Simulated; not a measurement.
**Cost against accuracy in the optics of HfS2 (model structure)**

How far do the settings move the optical read-outs of HfS2 (model structure)? The cell was made here by substitution or stacking, whether or not such a phase is known.

Main program and level: unnamed code; DFT, PBE, plane-wave PAW, default files, scalar-relativistic, independent-particle optical response without local fields.

**1. Set-up**

The cell holds 3 atoms: 1 Hf and 2 S. Its edges and angles: a = 3.551 Å, b = 3.551 Å, c = 29.611 Å, α = 90.0°, β = 90.0°, γ = 120.0°. All Ti replaced by Hf in a single layer of TiS2. Vacuum lies along c. The height across the vacuum is the one that the program set for its solve, not the one typed.

**2. Relaxation**

The structure was built or cut out here, so it is relaxed before any spectrum is computed.

This step: DFT, PBE, plane-wave PAW, default files, scalar-relativistic, relaxation.

Input file input.yaml:

```yaml
crystal:
  lattice:
    - [3.55073497, 0.0, 0.0]
    - [-1.77536749, 3.07502668, 0.0]
    - [0.0, 0.0, 18.80316428]
  atoms:
    - { symbol: Hf, position: [0.0, 0.0, 0.50009571] }
    - { symbol: S, position: [0.66666667, 0.33333333, 0.57725939] }
    - { symbol: S, position: [0.33333333, 0.66666667, 0.42274061] }
  periodic: [true, true, false]
kpoints:
  mp_grid: { grid: [9, 9, 1] }
scf:
  occupations: { method: fermi_dirac, width: 0.05 }
hamiltonian:
  xc: pbe
  pseudopotentials: { kind: paw }
output:
  forces: true
  stress: true
relax:
  f_tol: 0.02
  max_steps: 50
  cell: {}
```

The run is started by

```
> dft run input.yaml --threads 4 --pin off --max-ram 8192MiB --backend cpu --events-out ev --progress --plain --runs-dir out
```

Numbers of over 12 decimals in the logs are rounded to 6 here.

The program printed:

```text
[...]
F+E_penalty+E_count = -17530.20500235 eV   max|allowed force component| = 1.359e-3 eV/Å   (the final SCF, on the basis selected at the relaxed cell)
  cell:  # Å, volume = 342.1374 Å³
    - [3.652660, 2.969616639268079e-9, 0]
    - [-1.826330, 3.163296, 0]
    - [0, 0, 29.610884]
  atoms:
    - { symbol: Hf, position: [0, 0, 0.317524] }
    - { symbol: S, position: [0.666667, 0.333333, 0.366358] }
    - { symbol: S, position: [0.333333, 0.666667, 0.268692] }
[key lines of the parts left out:]
SCF converged after 8 iterations
Free energy (F): -17530.205002 eV
Fermi energy:    -5.771116 eV
P = ½ c Tr σ = -0.0227 N/m
```

The job ended after 10 s (4 threads of Arm Neoverse V2, shared host; peak memory 0.58 GiB).

With the open boundary the program solves in a cell lengthened to 29.6 Å along the normal; volumes below are of that cell.

Step by step:

```tsv
step	energy less that of the first step (eV)	largest force component (eV/Å)	volume (Å³)
1	0.0000	0.5179	323.31
2	-0.0691	0.2354	340.80
3	-0.0713	0.1204	344.97
4	-0.0739	0.0010	342.14
5*	-0.0745	0.0014	342.14
```

Relaxation steps marked * repeat the geometry before them on a plane-wave basis chosen anew for their cell, so energy and pressure can jump there.

Forces are held to the 6 operations that the run works with; a distortion that breaks them can't arise in this run.

```tsv
cell as run	before	after	change
a (Å)	3.551	3.653	+2.9 %
b (Å)	3.551	3.653	+2.9 %
```

Final coordinates:

```xyz
3
Lattice="3.6527 0.0000 0.0000 -1.8263 3.1633 0.0000 0.0000 0.0000 29.6109" Properties=species:S:1:pos:R:3
Hf    0.0000    0.0000    9.4022
S     1.8263    1.0544   10.8482
S     0.0000    2.1089    7.9562
```

The relaxation ends with a largest force component of 0.0014 eV/Å.

**3. Spectrum**

With the density converged, the vertical transitions are summed over the zone.

This step: DFT, PBE, plane-wave PAW, default files, scalar-relativistic, independent-particle optical response without local fields.

Input file input.yaml:

```yaml
crystal:
  lattice:
    - [3.6526601399, 3.0e-09, 0.0]
    - [-1.8263300725, 3.1632964711, 0.0]
    - [0.0, 0.0, 17.89]
  atoms:
    - { symbol: Hf, position: [0.0, 0.0, 0.4999979872] }
    - { symbol: S, position: [0.6666666667, 0.3333333333, 0.5808273131] }
    - { symbol: S, position: [0.3333333333, 0.6666666667, 0.4191726869] }
kpoints:
  mp_grid: { grid: [8, 8, 1] }
scf:
  occupations: { method: fixed }
hamiltonian:
  xc: pbe
  pseudopotentials: { kind: paw }
output:
  optics:
    e_range: [0, 15]
    de: 0.05
    sigma: 0.1
    nscf_kmesh: { grid: [15, 15, 1] }
    bands: { spectra_wanted_up_to: 15 }
```

The program printed:

```text
[...]
Crystal: 3 atoms, lattice volume = 206.709 Å³
Basis set: ecut = 420 eV, 3935 PW (Γ)
Bands: 23, of which v1, the nominal top of the filled ones, is band 19 counted from 1 (18 counted from 0)
[...]
k-points: 10 of 64
[...]
SCF 1 converged in 10 iterations: F = -17530.204073 eV  dr2 = 3.98e-13
[...]
SCF converged after 10 iterations
Free energy (F): -17530.204073 eV
[...]
Fermi energy:    -1.439731 eV
[...]
(head of the table of spectra)
# eps_inf(xx yy zz) = 4.151982 4.151982 2.828415
# eps_inf_bands = all
# eps_inf_summed_bands(xx yy zz) = 4.137741 4.137741 2.813647
# eps_inf_completed(xx yy zz) = 4.151982 4.151982 2.828415
# k_sum = mesh_cells
# eps2_relative_error = 0.0007
# eps_inf_relative_error = 0.0038
# f_sum_n_eff(xx yy zz) = 21.188895 21.188895 21.119382 of n_electrons = 38.000000
# f_sum_n_eff_momentum_only(xx yy zz) = 22.968979 22.968979 22.970389
# n_bands = 60
# n_bands_set_by = photon_energy
# valid_up_to_ev = 20.509895
# evaluated_top_ev = 84.350000
# all_electron_strengths = true
# band_completion = completed
# lanczos_steps = 7
# wanted_up_to_ev = 15.000000
# change_inside_cells = 0.0002 (estimated)
```

The job ended after 17 s (4 threads; peak memory 1.1 GiB; 63 s of CPU time).

This step gave:

```
static polarisability along x                         : 4.487 Å
onset (0.5 % absorbance, or the direct gap if higher) : 2.072 eV
strongest absorbance peak                             : 2.567 eV
peak absorbance                                       : 20.71 %
least direct gap on the mesh                          : 2.072 eV
bands summed                                          : 60
spectra valid up to                                   : 20.51 eV
program's estimate of the k-sum error in Im epsilon   : 0.07 %
electrons in the f-sum                                : 21.19
```

The absorbance of the free sheet, E ∥ x or y has structure finer than the step of the table below, so its rows give means over 0.25 eV, whole bins alone (the curve runs from 0 to 15 eV). Peaks (eV: height): 2.550: 20.6, 4.600: 7.09, 5.350: 18.5, 6.350: 18.4, 8.800: 12.0, 9.800: 11.6, 13.350: 9.43.

The absorbance of the free sheet, E ∥ x or y by photon energy; means over each step:

photon energy (eV), absorbance of the free sheet, E ∥ x or y (%) and a bar:
```
     1.75        0.0 
     2.00        1.0 ##
     2.25        6.8 ###########
     2.50       18.0 ##############################
     2.75       14.0 #######################
     3.00        8.2 ##############
     3.25        5.4 #########
     3.50        3.8 ######
     3.75        3.0 #####
     4.00        3.1 #####
     4.25        3.7 ######
     4.50        5.8 ##########
     4.75        4.7 ########
     5.00        5.6 #########
     5.25       13.9 #######################
     5.50       15.9 ###########################
     5.75       13.5 #######################
     6.00       14.9 #########################
     6.25       16.8 ############################
     6.50       14.9 #########################
     6.75       13.4 ######################
     7.00       14.8 #########################
     7.25       12.9 ######################
     7.50       10.2 #################
     7.75        9.2 ###############
     8.00       10.4 #################
     8.25        8.9 ###############
     8.50        8.8 ###############
     8.75       11.3 ###################
     9.00       10.2 #################
     9.25        9.2 ###############
     9.50        9.2 ###############
     9.75       11.0 ##################
    10.00       10.7 ##################
    10.25        9.4 ################
    10.50        6.9 ############
    10.75        6.8 ###########
    11.00        6.5 ###########
    11.25        5.7 ##########
    11.50        5.8 ##########
    11.75        6.8 ###########
    12.00        7.2 ############
    12.25        7.9 #############
    12.50        6.8 ###########
    12.75        6.4 ###########
    13.00        7.2 ############
    13.25        8.6 ##############
    13.50        7.9 #############
    13.75        6.8 ###########
    14.00        7.4 ############
    14.25        6.1 ##########
    14.50        5.2 #########
    14.75        5.0 ########
```

**4. Biaxial strain, x +4.0 %, y +4.0 %**

How does the response follow a deformation of the cell?

input.yaml: that of step 3 with these lines changed.

```diff
@@ -2,4 +2,4 @@
   lattice:
-    - [3.6526601399, 3.0e-09, 0.0]
-    - [-1.8263300725, 3.1632964711, 0.0]
+    - [3.7987665455, 3.1e-09, 0.0]
+    - [-1.8993832754, 3.2898283299, 0.0]
     - [0.0, 0.0, 17.89]
```

The program printed:

```text
[...]
Crystal: 3 atoms, lattice volume = 223.577 Å³
Basis set: ecut = 420 eV, 4403 PW (Γ)
Bands: 23, of which v1, the nominal top of the filled ones, is band 19 counted from 1 (18 counted from 0)
[...]
k-points: 10 of 64
[...]
SCF 1 converged in 10 iterations: F = -17530.056861 eV  dr2 = 1.11e-12
[...]
SCF converged after 10 iterations
Free energy (F): -17530.056861 eV
[...]
Fermi energy:    -1.977134 eV
[...]
(head of the table of spectra)
# eps_inf(xx yy zz) = 3.949712 3.949712 2.719675
# eps_inf_bands = all
# eps_inf_summed_bands(xx yy zz) = 3.936303 3.936303 2.705897
# eps_inf_completed(xx yy zz) = 3.949712 3.949712 2.719675
# k_sum = mesh_cells
# eps2_relative_error = 0.0006
# eps_inf_relative_error = 0.0038
# f_sum_n_eff(xx yy zz) = 21.172193 21.172193 21.112770 of n_electrons = 38.000000
# f_sum_n_eff_momentum_only(xx yy zz) = 22.938249 22.938249 22.932792
# n_bands = 62
# n_bands_set_by = photon_energy
# valid_up_to_ev = 20.590109
# evaluated_top_ev = 84.250000
# all_electron_strengths = true
# band_completion = completed
# lanczos_steps = 8
# wanted_up_to_ev = 15.000000
# change_inside_cells = 0.0002 (estimated)
```

Run time: 18 s. Hardware: 4 threads; peak memory 1.2 GiB.

This step gave:

- static polarisability along x: 4.199 Å
- onset (0.5 % absorbance, or the direct gap if higher): 2.107 eV
- strongest absorbance peak: 2.647 eV
- peak absorbance: 20.50 %
- least direct gap on the mesh: 2.107 eV
- bands summed: 62
- spectra valid up to: 20.59 eV
- program's estimate of the k-sum error in Im epsilon: 0.06 %
- electrons in the f-sum: 21.17

The atoms keep their fractional positions in the strained cell; they aren't relaxed.

The absorbance of the free sheet has structure finer than the step of the table below, so its rows give means over 0.25 eV, whole bins alone (the curve runs from 0 to 15 eV). Peaks (eV: height): base run 2.550: 20.6, 4.600: 7.09, 5.350: 18.5, 6.350: 18.4, 8.800: 12.0, 9.800: 11.6, 13.350: 9.43; biaxial strain, x +4.0 %, y +4.0 % 2.650: 20.5, 4.700: 10.8, 5.550: 17.3, 6.350: 15.6, 7.550: 10.9, 9.050: 14.1, 11.850: 9.23.

The runs together. Table of absorbance of the free sheet by photon energy; means over each step:

```tsv
photon energy (eV)	base run (%)	biaxial strain, x +4.0 %, y +4.0 % (%)
1.75	0.00177	4.1e-4
2.00	1.02	0.734
2.25	6.81	5.04
2.50	18.0	12.5
2.75	14.0	16.2
3.00	8.24	8.98
3.25	5.38	5.70
3.50	3.76	3.97
3.75	3.00	3.36
4.00	3.08	4.24
4.25	3.67	5.66
4.50	5.84	5.99
4.75	4.69	9.16
5.00	5.65	11.7
5.25	13.9	13.2
5.50	15.9	16.2
5.75	13.5	15.6
6.00	14.9	12.8
6.25	16.8	14.0
6.50	14.9	14.4
6.75	13.4	11.4
7.00	14.8	9.20
7.25	12.9	8.28
7.50	10.2	10.2
7.75	9.23	9.25
8.00	10.4	7.81
8.25	8.91	8.01
8.50	8.79	9.21
8.75	11.3	9.83
9.00	10.2	12.7
9.25	9.20	9.04
9.50	9.18	7.14
9.75	11.0	7.67
10.00	10.7	6.83
10.25	9.40	6.59
10.50	6.92	6.06
10.75	6.76	4.72
11.00	6.49	5.26
11.25	5.74	6.42
11.50	5.75	7.00
11.75	6.78	8.42
12.00	7.16	6.76
12.25	7.94	5.83
12.50	6.79	6.62
12.75	6.39	7.59
13.00	7.24	7.94
13.25	8.60	6.69
13.50	7.92	5.86
13.75	6.84	5.40
14.00	7.42	4.66
14.25	6.09	4.70
14.50	5.20	4.95
14.75	4.95	5.22
```

The static polarisability goes from 4.49 to 4.20 Å, the least direct gap goes from 2.07 to 2.11 eV, the onset goes from 2.07 to 2.11 eV and the strongest peak goes from 2.57 to 2.65 eV, at about the same cost.

**5. What came out**

```json
{
 "static polarisability along x": "4.49 Å",
 "onset (0.5 % absorbance, or the direct gap if higher)": "2.07 eV",
 "strongest absorbance peak": "2.57 eV",
 "peak absorbance": "20.7 %"
}
```

What this shows: The static polarisability moves in “biaxial strain, x +4.0 %, y +4.0 %” (-6 %). Lines 0.1 eV wide carry a tail of absorption under the direct gap, past the threshold already at 1.99 eV. Excitons and phonon-assisted transitions are missing, and so are local fields; PBE gaps are as a rule too small, which pulls the onset down and the polarisability up. In the base run ε includes the program's bounded estimate of what the bands above those summed add. Spin-orbit coupling is left out although heavy atoms are present. In the base run the cell is 17.9 Å high, and the in-plane polarisability is (ε − 1) times that height over 4π; a run in another cell uses its own height.

[Logs are printed without paths, hosts, clocks, repeated set-up lines and the standing remarks that a program may print on its own settings, such as how far it seeks lower states.]

[Hosts, paths, dates, database ids (printed as entryN), source tags and the programs' standing remarks are cut or masked in the printed files.]
